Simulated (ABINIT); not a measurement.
BaO (Fm-3m): ε∞ against volume

The cell of BaO (Fm-3m) is scaled evenly and the response computed anew at each volume, on one mesh.

Symmetry: Fm-3m, No. 225, cubic system. Conventional cell: a = 5.500 Å, b = 5.500 Å, c = 5.500 Å, α = 90.00°, β = 90.00°, γ = 90.00°. Around Ba on site a lie 6 O at 2.75 Å. O on site b is surrounded by 6 Ba at 2.75 Å.

Method: ABINIT 10.8.3, PBE, independent particles, k-mesh 10×10×10, Lorentzian half width 0.04 eV.

Launch of the response step: `optic optic.abi`. The series took 2.8 min in all, its band step included, on 4 threads of Arm Neoverse V2 (shared host).

| V/V₀ | V (Å³, primitive cell) | ε∞ |
| --- | --- | --- |
| 0.94 | 39.10 | ? |
| 0.97 | 40.35 | 4.4283 |
| 1.00 | 41.59 | 4.4039 |
| 1.03 | 42.84 | 4.3754 |
| 1.06 | 44.09 | 4.3512 |

For small changes the quantity should be close to linear in ln V.

Working, on the rows shown:

| x = ln(V/V₀) | y = ε∞ |
| --- | --- |
| -0.0304592 | 4.4283 |
| 0 | 4.4039 |
| 0.0295588 | 4.3754 |
| 0.0582689 | 4.3512 |

Means: x̄ = 0.014342, ȳ = 4.3897. Σ(x − x̄)(y − ȳ) = -0.003842, Σ(x − x̄)² = 0.004374. Slope = -0.003842 / 0.004374 = -0.8783; intercept = ȳ − slope · x̄ = 4.4023. The line misses the rows shown by at most 0.0016.

Problem. Fill in the last column of the withheld row.

Solution. At x = -0.061875 the line gives y = 4.4566. The run gave 4.4665, so the extrapolation is off by 0.0099, 9 % of the range in the table. Beyond its data the fit drifts from the curve.

Between the rows on either side of x = 0 the slope is (4.3754 − 4.4283) / (0.029559 − (-0.030459)) = -0.8814. So d ln ε∞/d ln V = -0.20 at V₀: ε∞ rises under slight compression. Fixed polarisabilities with Lorentz local fields (Clausius-Mossotti) would give −(ε − 1)(ε + 2)/3ε = -1.65, so the polarisability itself falls as the cell is compressed. The slopes between neighbouring rows jump (-1.2, -0.8, -0.96, -0.84), which marks a change of the band edge or numerical noise, so this slope is rough. The cell comes from an older database entry, whose edges can be off by a per cent or so. Excitons are left out and so are local fields; PBE gaps are as a rule too small. The values come from a sum over the points of one k-mesh and carry its error, which grows as the direct gap shrinks. Spin-orbit coupling is left out.
